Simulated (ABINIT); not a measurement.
CsBH4 (F-43m), treated twice.

Symmetry: F-43m, No. 216, cubic system. Conventional cell: a = 7.332 Å, b = 7.332 Å, c = 7.332 Å, α = 90.00°, β = 90.00°, γ = 90.00°. Nearest to Cs lie 12 H at 3.12 Å and 6 B at 3.67 Å. Nearest to B lie 4 H at 1.23 Å and 6 Cs at 3.67 Å. Nearest to H lie 1 B at 1.23 Å and 3 H at 2.00 Å and 3 Cs at 3.12 Å. Farther neighbours are not listed.

```cif
data_structure
_symmetry_space_group_name_H-M 'P 1'
_symmetry_Int_Tables_number 1
_cell_length_a 5.1845
_cell_length_b 5.1845
_cell_length_c 5.1845
_cell_angle_alpha 60.000
_cell_angle_beta 60.000
_cell_angle_gamma 60.000
_cell_volume 98.54
loop_
_atom_site_label
_atom_site_type_symbol
_atom_site_fract_x
_atom_site_fract_y
_atom_site_fract_z
_atom_site_occupancy
Cs1 Cs 0.00000 0.00000 0.00000 1
B2 B 0.50000 0.50000 0.50000 1
H3 H 0.59662 0.59662 0.59662 1
H4 H 0.21014 0.59662 0.59662 1
H5 H 0.59662 0.59662 0.21014 1
H6 H 0.59662 0.21014 0.59662 1
```

The cell and positions are those that the Materials Project relaxed with its own functionals (PBE, PBE+U or r2SCAN), kept fixed. Spin-orbit coupling is left out unless a run names it.

The first (ABINIT, G0W0 on LDA, norm-conserving files, 2×2×2 mesh, 73 bands, screening to 106.1 eV, Godby-Needs plasmon pole) moved the gap on the mesh from 5.30 eV to 7.99 eV.

What gap does the second give (ABINIT, evGW on LDA, norm-conserving files, 2×2×2 mesh, 73 bands, screening to 106.1 eV, Godby-Needs plasmon pole, carried to self-consistency)?

8.91 eV, that is +0.92 eV from the first. Updating W too weakens the screening and widens the gap further.

The 2×2×2 mesh is coarse for this cell, which bears on the long-range parts of exchange and screening.

In the updated screening the q = 0 part is built from Kohn-Sham bands under a rigid shift, the other q from the quasiparticle levels.

Measured cost of this study's runs, whether or not they are used above (ABINIT, LDA, CsBH4, 6 atoms, cutoff 34 Ha), all on 4 MPI ranks of Arm Neoverse V1, shared host:

| run | k-mesh | bands | screening cutoff | frequencies | runs | wall time |
| --- | --- | --- | --- | --- | --- | --- |
| SCF | 6×6×6 | – | – | – | 1 | 23 s |
| states at fixed density | 2×2×2 | 79 | – | – | 1 | 17 s |
| screening | 2×2×2 | 73 | 3.9 Ha | plasmon pole | 1 | 5.4 s |
| G0W0 self-energy | 2×2×2 | 73 | 3.9 Ha | plasmon pole | 1 | 5.8 s |
| screening, one cycle | 2×2×2 | 73 | 3.9 Ha | plasmon pole | 6 | 3.8 to 4.6 s each |
| evGW self-energy, one cycle | 2×2×2 | 73 | 3.9 Ha | plasmon pole | 3 | 13 s each |

Each time is that of one step. Some steps read the files of earlier runs, which need not all be listed here.

[Paths, hosts, dates, memory and timing lines, banners, echoed tables and standing remarks are left out of the program output.]

[Logs are printed without paths, hosts, clocks, repeated set-up lines and the standing remarks that a program may print on its own settings, such as how far it seeks lower states.]

[Runs of the session that timed out or met a known fault of the program may be left out.]

[Hosts, paths, dates, database ids (printed as entryN), source tags and the programs' standing remarks are cut or masked in the printed files.]

[G0W0 gaps are taken among the corrected bands and points alone; a level outside them can change the order at an edge.]

[Where the unnamed code stands beside ABINIT at settings called matched, ABINIT's density can come from a denser mesh and the files from another edition; pairs whose starting gaps differed by over 0.03 eV were left out, so agreement reads better than it is.]
